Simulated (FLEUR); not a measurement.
FeS2 (Marcasite): which magnetic order is lowest. Symmetry: Pnnm, No. 58, orthorhombic system. Conventional cell: a = 4.440 Å, b = 5.390 Å, c = 3.370 Å, α = 90.00°, β = 90.00°, γ = 90.00°. Nearest to Fe lie 6 S at 2.21 to 2.24 Å. Nearest to S lie 3 Fe at 2.21 to 2.24 Å and 1 S at 2.25 Å. Farther neighbours and most contacts between anions are not listed. The calculation used PBEsol; all-electron FLAPW, Dirac cores, scalar-relativistic bands in FLEUR MaX-R8.1, with kmax 4.4 1/bohr, gmax 13.2 1/bohr, muffin tin radii Fe: 2.47, S: 1.61 bohr, lmax Fe: [10, 8], S: [6, 4], hist occupations, smearing width 0.08 eV, mixer Anderson, mixing 0.05, max iterations 130, stop 2.00e-5 me/bohr³, collinear spin, 6×6×6 k-mesh, mesh matched on, starting moments 4 -4 0 0 0 0 μB in one of its runs. The lowest state found is non-magnetic (initial antiferro +-) and the largest site spin moment is 0 μB. It took 3 runs, 10 min in all on 4 MPI ranks of AMD EPYC 7R13 (Zen 3), shared host (the runs of this entry). The lowest state carries no moment above 0.15 μB, and no start kept one. This is the lowest of 3 finished starts, no proof of the ground state. The database entry behind the starting cell differs from later determinations by our own check (an axis about 0.6 % short against later determinations).

```xyz
6
Lattice="4.4400 0.0000 0.0000 0.0000 5.3900 0.0000 0.0000 0.0000 3.3700" Properties=species:S:1:pos:R:3 pbc="T T T"
Fe    0.0000    0.0000    0.0000
Fe    2.2200    2.6950    1.6850
S     0.9013    2.0212    0.0000
S     1.3187    4.7162    1.6850
S     3.5387    3.3687    0.0000
S     3.1213    0.6737    1.6850
```

[Logs and program files are shortened in this print: banners, set-up blocks, solver, clock and traceback lines can be left out without a mark of their own.]

[Logs are printed without paths, hosts, clocks, repeated set-up lines and the standing remarks that a program may print on its own settings, such as how far it seeks lower states.]

[Hosts, paths, dates, database ids (printed as entryN), source tags and the programs' standing remarks are cut or masked in the printed files.]

[Where a cell is said to come from a database of computed structures, the database is the Materials Project.]
